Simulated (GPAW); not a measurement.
## Dielectric function and optical constants of TlBr

Wanted: where TlBr starts to absorb, how strongly, and its refractive index.

Main program and level: GPAW 26.7.0; DFT, LDA, plane-wave PAW (GPAW data sets), scalar-relativistic, RPA, optical limit.

**1. Set-up**

Symmetry: Pm-3m, No. 221, cubic system. The conventional cell has a = 3.980 Å, b = 3.980 Å, c = 3.980 Å, α = 90.00°, β = 90.00°, γ = 90.00°. Nearest to Tl lie 8 Br at 3.45 Å. Nearest to Br lie 8 Tl at 3.45 Å. Farther neighbours and most contacts between anions are not listed.

**2. Ground state**

First the ground state: is it a metal or has it a gap?

This step: DFT, LDA, plane-wave PAW (GPAW data sets), scalar-relativistic, ground state (GPAW 26.7.0).

gs.py reads:

```python
from ase import Atoms
from ase.dft.bandgap import bandgap
from gpaw import GPAW, PW, FermiDirac

atoms = Atoms(['Tl', 'Br'],
              cell=[[3.980000000000, 0.000000000000, 0.000000000000],
                    [0.000000000000, 3.980000000000, 0.000000000000],
                    [0.000000000000, 0.000000000000, 3.980000000000]],
              scaled_positions=[[0.000000000000, 0.000000000000, 0.000000000000],
                                [0.500000000000, 0.500000000000, 0.500000000000]],
              pbc=[True, True, True])
atoms.calc = GPAW(mode=PW(450), xc='LDA', kpts={'size': (6, 6, 6), 'gamma': True},
                  occupations=FermiDirac(0.05), maxiter=150, txt='gs.txt')
print('energy (eV)', atoms.get_potential_energy())
print('Fermi level (eV)', atoms.calc.get_fermi_level())
print('valence electrons', atoms.calc.get_number_of_electrons())
print('gap (eV)', bandgap(atoms.calc, output=None)[0])
print('direct gap (eV)', bandgap(atoms.calc, direct=True, output=None)[0])
atoms.calc.write('gs.gpw')
```

Launch:

```
$ OMP_NUM_THREADS=1 python gs.py
```

Numbers of over 12 decimals in the logs are rounded to 6 here.

What it wrote:

```text
__  _  _
 | _ |_)|_||  |
 |__||  | ||/\| - 26.7.0

Versions:
  Python: 3.12.14
  ASE:    3.29.0
  Numpy:  2.5.5
  Scipy:  1.18.1
  Libxc:  7.0.0

Input parameters:
  mode=PW(ecut=450.000000),
  kpts=MonkhorstPack(size=(6, 6, 6), gamma=True),
  maxiter=150,
  occupations=Occupations(name='fermi-dirac', width=0.05, fixmagmom=False),
  xc=XC(name='LDA')

Diagonalizing LCAO Hamiltonian
Converting LCAO to pw mode
   .---------.
  /|         |
 * |         |
 | |   Br    |
 | |         |
 | .---------.
 |/         /
 Tl--------*

Atoms  # Å, Bohr magnetons
|   | symbol |        x |        y |        z |    initial magnetic moments |
| 0 |     Tl | 0.000000 | 0.000000 | 0.000000 | ( 0.0000,  0.0000,  0.0000) |
| 1 |     Br | 1.990000 | 1.990000 | 1.990000 | ( 0.0000,  0.0000,  0.0000) |

Unit cell  # Å
| periodic |        x |        y |        z |  lengths |    angles |
|      yes | 3.980000 | 0.000000 | 0.000000 | 3.980000 | 90.000000 |
|      yes | 0.000000 | 3.980000 | 0.000000 | 3.980000 | 90.000000 |
|      yes | 0.000000 | 0.000000 | 3.980000 | 3.980000 | 90.000000 |

Number of symmetries: 48
Symmetry operations  # r_c * U_cc + t_c -> r_c
|    | kind |            matrix            |
|  0 |  E   |  1, 0, 0,  0, 1, 0,  0, 0, 1 |
|  1 |  σ   |  1, 0, 0,  0, 1, 0,  0, 0,-1 |
|  2 |  σ   |  1, 0, 0,  0, 0, 1,  0, 1, 0 |
|  3 |  C4  |  1, 0, 0,  0, 0, 1,  0,-1, 0 |
|  4 |  C4  |  1, 0, 0,  0, 0,-1,  0, 1, 0 |
|  5 |  σ   |  1, 0, 0,  0, 0,-1,  0,-1, 0 |
|  6 |  σ   |  1, 0, 0,  0,-1, 0,  0, 0, 1 |
|  7 |  C2  |  1, 0, 0,  0,-1, 0,  0, 0,-1 |
|  8 |  σ   |  0, 1, 0,  1, 0, 0,  0, 0, 1 |
|  9 |  C2  |  0, 1, 0,  1, 0, 0,  0, 0,-1 |
| 10 |  C3  |  0, 1, 0,  0, 0, 1,  1, 0, 0 |
| 11 |  S6  |  0, 1, 0,  0, 0, 1, -1, 0, 0 |
| 12 |  S6  |  0, 1, 0,  0, 0,-1,  1, 0, 0 |
| 13 |  C3  |  0, 1, 0,  0, 0,-1, -1, 0, 0 |
| 14 |  C4  |  0, 1, 0, -1, 0, 0,  0, 0, 1 |
| 15 |  S4  |  0, 1, 0, -1, 0, 0,  0, 0,-1 |
| 16 |  C3  |  0, 0, 1,  1, 0, 0,  0, 1, 0 |
| 17 |  S6  |  0, 0, 1,  1, 0, 0,  0,-1, 0 |
| 18 |  σ   |  0, 0, 1,  0, 1, 0,  1, 0, 0 |
| 19 |  C4  |  0, 0, 1,  0, 1, 0, -1, 0, 0 |
| 20 |  C2  |  0, 0, 1,  0,-1, 0,  1, 0, 0 |
| 21 |  S4  |  0, 0, 1,  0,-1, 0, -1, 0, 0 |
| 22 |  S6  |  0, 0, 1, -1, 0, 0,  0, 1, 0 |
| 23 |  C3  |  0, 0, 1, -1, 0, 0,  0,-1, 0 |
| 24 |  S6  |  0, 0,-1,  1, 0, 0,  0, 1, 0 |
| 25 |  C3  |  0, 0,-1,  1, 0, 0,  0,-1, 0 |
| 26 |  C4  |  0, 0,-1,  0, 1, 0,  1, 0, 0 |
| 27 |  σ   |  0, 0,-1,  0, 1, 0, -1, 0, 0 |
| 28 |  S4  |  0, 0,-1,  0,-1, 0,  1, 0, 0 |
| 29 |  C2  |  0, 0,-1,  0,-1, 0, -1, 0, 0 |
| 30 |  C3  |  0, 0,-1, -1, 0, 0,  0, 1, 0 |
| 31 |  S6  |  0, 0,-1, -1, 0, 0,  0,-1, 0 |
| 32 |  C4  |  0,-1, 0,  1, 0, 0,  0, 0, 1 |
| 33 |  S4  |  0,-1, 0,  1, 0, 0,  0, 0,-1 |
| 34 |  S6  |  0,-1, 0,  0, 0, 1,  1, 0, 0 |
| 35 |  C3  |  0,-1, 0,  0, 0, 1, -1, 0, 0 |
| 36 |  C3  |  0,-1, 0,  0, 0,-1,  1, 0, 0 |
| 37 |  S6  |  0,-1, 0,  0, 0,-1, -1, 0, 0 |
| 38 |  σ   |  0,-1, 0, -1, 0, 0,  0, 0, 1 |
| 39 |  C2  |  0,-1, 0, -1, 0, 0,  0, 0,-1 |
| 40 |  σ   | -1, 0, 0,  0, 1, 0,  0, 0, 1 |
| 41 |  C2  | -1, 0, 0,  0, 1, 0,  0, 0,-1 |
| 42 |  C2  | -1, 0, 0,  0, 0, 1,  0, 1, 0 |
| 43 |  S4  | -1, 0, 0,  0, 0, 1,  0,-1, 0 |
| 44 |  S4  | -1, 0, 0,  0, 0,-1,  0, 1, 0 |
| 45 |  C2  | -1, 0, 0,  0, 0,-1,  0,-1, 0 |
| 46 |  C2  | -1, 0, 0,  0,-1, 0,  0, 0, 1 |
| 47 |  i   | -1, 0, 0,  0,-1, 0,  0, 0,-1 |

BZ-sampling:
  Number of BZ points: 216
  Number of IBZ points: 20

  Monkhorst-Pack size: [6, 6, 6]
  Monkhorst-Pack shift: [0.083333, 0.083333, 0.083333]

K-points  # in reciprocal-cell coordinates
|     |                                coordinates |     weight |
|   0 | (  0.00000000,   0.00000000,   0.00000000) | 0.00462963 |
|   1 | (  0.16666667,   0.00000000,   0.00000000) | 0.02777778 |
|   2 | (  0.16666667,   0.16666667,   0.00000000) | 0.05555556 |
|   3 | (  0.16666667,   0.16666667,   0.16666667) | 0.03703704 |
|   4 | (  0.33333333,   0.00000000,   0.00000000) | 0.02777778 |
|   5 | (  0.33333333,   0.16666667,   0.00000000) | 0.11111111 |
|   6 | (  0.33333333,   0.16666667,   0.16666667) | 0.11111111 |
|   7 | (  0.33333333,   0.33333333,   0.00000000) | 0.05555556 |
|   8 | (  0.33333333,   0.33333333,   0.16666667) | 0.11111111 |
|   9 | (  0.33333333,   0.33333333,   0.33333333) | 0.03703704 |
| ... |                                            |            |
|  19 | (  0.50000000,   0.50000000,   0.50000000) | 0.00462963 |

Plane wave coefficients: 1406
Cutoff: 450.000000 eV

Spin-components: 1 (collinear spins)
Bands:           13
Projectors:      11
Spin-degeneracy: 2
Datatype:        complex128

Parallelization:
  kpt:    1
  domain: 1
  band:   1

Density:
  Valence electrons: 20.0
  Components: 1
  Grid points: [20 20 20]
  Charge: 0.0  # |e|

Potential:
  Grid points: [20 20 20]

species:
  Tl:
    name:    Thallium
    id:
    Z:       81.0
    valence: 13
    core:    68
    charge:  0.0  # [|e|]
    compensation charges:
      type: gauss
      rc: 0.38  # [Å]
      lmax: 2
    cutoffs:
      filter: 2.11  # [Å]
      core: 2.55  # [Å]
    projectors
    | kind |    occ | energy [eV] | rcut [Å] |
    |   6s |  2.000 |      -9.777 |    1.212 |
    |   6p |  1.000 |      -2.584 |    1.270 |
    |   5d | 10.000 |     -15.654 |    1.191 |
    |    s |        |      17.435 |    1.212 |
    |    p |        |      24.627 |    1.270 |
    |    d |        |      11.557 |    1.191 |

    Using partial waves for Tl as LCAO basis

  Br:
    name:    Bromine
    id:
    Z:       35.0
    valence: 7
    core:    28
    charge:  0.0  # [|e|]
    compensation charges:
      type: gauss
      rc: 0.35  # [Å]
      lmax: 2
    cutoffs:
      filter: 1.98  # [Å]
      core: 2.38  # [Å]
    projectors
    | kind |    occ | energy [eV] | rcut [Å] |
    |   4s |  2.000 |     -20.306 |    1.111 |
    |   4p |  5.000 |      -8.003 |    1.111 |
    |    s |        |       6.906 |    1.111 |
    |    p |        |      19.208 |    1.111 |
    |    d |        |       0.000 |    1.111 |

    Using partial waves for Br as LCAO basis

Reference energy: -620560.381906  # eV

eigensolver:
  PPCG
  Converge bands: occupied
  niter=2

density mixing:
  MSR1-Mixer
  Pratt-step length: 0.05
  Maximum mixing coefficient: 0.75
  Old densities: 10
  SVD Regularization: 0.005
  Good broyden scale: 1.0
  Trust region scale: 1.0
  Backstep threshold: 4.0
  History deletion threshold: 6.0
  Fourier metric: weight=20.0, sigma=0.015

occupation numbers:
  Fermi-Dirac:
    width: 0.0500  # eV

poisson solver:
  ecut: 3600.000000  # eV

xc functional:
  name: None

convergence criteria:
- Maximum [total energy] change in last 3 cyles: 0.0005 eV / valence electron
- Maximum integral of absolute [dens]ity change: 0.0001 electrons / valence electron
- Maximum integral of absolute [eigenst]ate change: 4e-08 eV^2 / valence electron
maximum number of iterations: 150

SCF iterations
|iter     |      energy | eigst |  dens |
|iter:   1||   -6.948682 | -0.85 |       |
|iter:   2||   -6.902388 | -2.55 | -1.39 |
|iter:   3||   -6.726998 | -1.84 | -1.43 |
|iter:   4||   -6.724450 | -4.22 | -1.98 |
|iter:   5||   -6.724189c| -4.97 | -2.44 |
|iter:   6||   -6.724196c| -6.19 | -3.28 |
|iter:   7||   -6.724197c| -7.44c| -3.85 |
|iter:   8||   -6.724197c| -7.87c| -4.77c|

Converged in 8 steps
SCF loop duration: 2.763 s (0.345 s/step)
Energy contributions relative to reference atoms: (reference = -620560.381906)

Energy contributions:
  Kinetic:           7.563632
  Coulomb:          -8.593549
  Zero:              0.052238
  External:          0.000000
  Xc:               -5.746517
  Entropy:          -0.000000
  Spinorbit:         0.000000
  ----------------------------
  Free energy:      -6.724197
  Extrapolated:     -6.724197

dipole moment: (-16.544545, -16.544545, -16.544545)  # |e|*Ang

Fermi level: 3.624
Eigenvalues  # (at kpt = [0.000, 0.000, 0.000])
| band index |      eig [eV] | occ [0-2] |
|          0 |       -10.963 |     2.000 |
|        ... |               |           |
|          2 |        -7.227 |     2.000 |
|          3 |        -7.050 |     2.000 |
|          4 |        -7.050 |     2.000 |
|          5 |        -7.050 |     2.000 |
|          6 |        -1.956 |     2.000 |
|          7 |         1.502 |     2.000 |
|          8 |         1.502 |     2.000 |
|          9 |         1.502 |     2.000 |
|         10 |         9.844 |     0.000 |
|         11 |         9.844 |     0.000 |
|         12 |         9.844 |     0.000 |

Gap: 1.627 eV
Transition (v -> c):
  (s=0, k=10, n=9, [0.50, 0.00, 0.00]) -> (s=0, k=10, n=10, [0.50, 0.00, 0.00])
No difference between direct/indirect transitions

--- standard output ---
energy (eV) -6.724197
Fermi level (eV) 3.623550
valence electrons 20.0
gap (eV) 1.627456
direct gap (eV) 1.627456
```

Run time: 3.9 s. Hardware: 1 thread of Arm Neoverse V2, shared host; peak memory 0.14 GiB.

Read-outs, printed or worked out from the files:

- energy: -6.724 eV
- Fermi energy: 3.624 eV
- gap on the k-mesh: 1.627 eV
- direct gap on the mesh: 1.627 eV
- electrons: 20

There is a gap, 1.63 eV on this mesh (points off the mesh can give less), so no carriers' term is needed.

**3. Bands for the response**

At the fixed density, many empty bands are solved on the mesh of the response, since the spectrum sums over them.

This step: DFT, LDA, plane-wave PAW (GPAW data sets), scalar-relativistic, bands at fixed density (GPAW 26.7.0).

nscf.py reads:

```python
from ase.dft.bandgap import bandgap
from gpaw import GPAW, FermiDirac

calc = GPAW('gs.gpw').fixed_density(kpts={'size': (10, 10, 10), 'gamma': True}, nbands=48, convergence={'bands': 42},
                                    occupations=FermiDirac(0.001), txt='nscf.txt')
print('gap (eV)', bandgap(calc, output=None)[0])
print('direct gap (eV)', bandgap(calc, direct=True, output=None)[0])
print('top band over the Fermi level (eV)', min(calc.get_eigenvalues(kpt=k)[41] for k in range(len(calc.get_ibz_k_points()))) - calc.get_fermi_level())
calc.write('full.gpw', mode='all')
```

Launch:

```
$ OMP_NUM_THREADS=1 python nscf.py
```

What it wrote:

```text
Diagonalizing LCAO Hamiltonian
Converting LCAO to pw mode
convergence criteria:
- Maximum integral of absolute [eigenst]ate change: 4e-08 eV^2 / valence electron
maximum number of iterations: 150

SCF iterations
|iter     |      energy | eigst |  dens |
|iter:   1||             | +3.64 |       |
|iter:   2||             | +2.28 |       |
|iter:   3||             | +1.32 |       |
|iter:   4||             | +0.28 |       |
|iter:   5||             | -0.62 |       |
|iter:   6||             | -1.50 |       |
|iter:   7||             | -2.28 |       |
|iter:   8||             | -3.10 |       |
|iter:   9||             | -3.87 |       |
|iter:  10||             | -4.70 |       |
|iter:  11||             | -5.47 |       |
|iter:  12||             | -6.28 |       |
|iter:  13||             | -6.98 |       |
|iter:  14||             | -7.36 |       |
|iter:  15||             | -7.84c|       |
SCF steps: 15
  __  _  _
 | _ |_)|_||  |
 |__||  | ||/\| - 26.7.0

Versions:
  Python: 3.12.14
  ASE:    3.29.0
  Numpy:  2.5.5
  Scipy:  1.18.1
  Libxc:  7.0.0

Input parameters:
  mode=PW(ecut=450.000000),
  convergence={'bands': 42},
  gpts=array([20, 20, 20]),
  kpts=MonkhorstPack(size=(10, 10, 10), gamma=True),
  maxiter=150,
  nbands=48,
  occupations=Occupations(name='fermi-dirac', width=0.001, fixmagmom=False),
  parallel={},
  xc=XC(name='LDA')

--- standard output ---
gap (eV) 1.627456
direct gap (eV) 1.627456
top band over the Fermi level (eV) 30.891001
```

Wall time 57 s (1 thread); peak memory 0.21 GiB.

**4. Dielectric function, RPA**

Local fields let the induced charge screen the field inside the cell, which as a rule lowers ε, most along directions where the density is uneven.

This step: DFT, LDA, plane-wave PAW (GPAW data sets), scalar-relativistic, RPA, optical limit (GPAW 26.7.0).

df.py reads:

```python
from gpaw.response.df import DielectricFunction

df = DielectricFunction('full.gpw', frequencies={'type': 'nonlinear', 'domega0': 0.03, 'omega2': 8},
                        ecut=80,
                        eta=0.1,
                        nbands=42,
                        txt='df.txt')
for direction in ['x']:
    df.get_dielectric_function(xc='RPA', direction=direction, filename=f'df_{direction}.csv')
```

Launch:

```
$ OMP_NUM_THREADS=1 python df.py
```

What it wrote:

```text
Using integrator: PointIntegrator
NonLinearFrequencyDescriptor(from 0.000 to 49.845 eV, 465 points)
Nonperiodic BCs:  [False False False]
Using integrator: PointIntegrator
NonLinearFrequencyDescriptor(from 0.000 to 49.845 eV, 465 points)
Nonperiodic BCs:  [False False False]

Calculating chi0 body with:
    Ground state adapter containing:
    Number of spins: 1
    Number of kpoints: 1000
    Number of irreducible kpoints: 56
    Number of completely occupied states: 10
    Number of partially occupied states: 10

    Linear response parametrization:
    q_c: [0.0, 0.0, 0.0]
    Number of frequency points: 465
    Planewave cutoff: 80.0
    Number of bands: 42
    Number of planewaves: 93
    Broadening (eta): 0.1

Integrating chi0 body.

Symmetries of q_c:
    Direct symmetries (Uq -> q): 48
    Indirect symmetries (TUq -> q): 0
In total 48 allowed symmetries.

56 groups of equivalent kpoints. 94.400000% reduction.

Integral kind: spectral function

Calculating chi0 optical extensions with:
    Ground state adapter containing:
    Number of spins: 1
    Number of kpoints: 1000
    Number of irreducible kpoints: 56
    Number of completely occupied states: 10
    Number of partially occupied states: 10

    Linear response parametrization:
    Number of frequency points: 465
    Planewave cutoff: 80.0
    Number of bands: 42
    Number of planewaves: 93
    Broadening (eta): 0.1
Integrating chi0 head and wings.

Symmetries of q_c:
    Direct symmetries (Uq -> q): 48
    Indirect symmetries (TUq -> q): 0
In total 48 allowed symmetries.

56 groups of equivalent kpoints. 94.400000% reduction.

Integral kind: spectral function wings
```

It took 8.7 s on 1 thread; peak memory 0.4 GiB.

Read-outs, printed or worked out from the files:

- electronic dielectric constant ε∞, mean over x, y and z (by symmetry where fewer were run): 6.041
- main peak of Im epsilon, first axis: 4.822 eV

[end of part 1 of 2]

[Machine, clock and banner lines and Python warnings are left out of the logs.]

[Logs are printed without paths, hosts, clocks, repeated set-up lines and the standing remarks that a program may print on its own settings, such as how far it seeks lower states.]

[Hosts, paths, dates, database ids (printed as entryN), source tags and the programs' standing remarks are cut or masked in the printed files.]
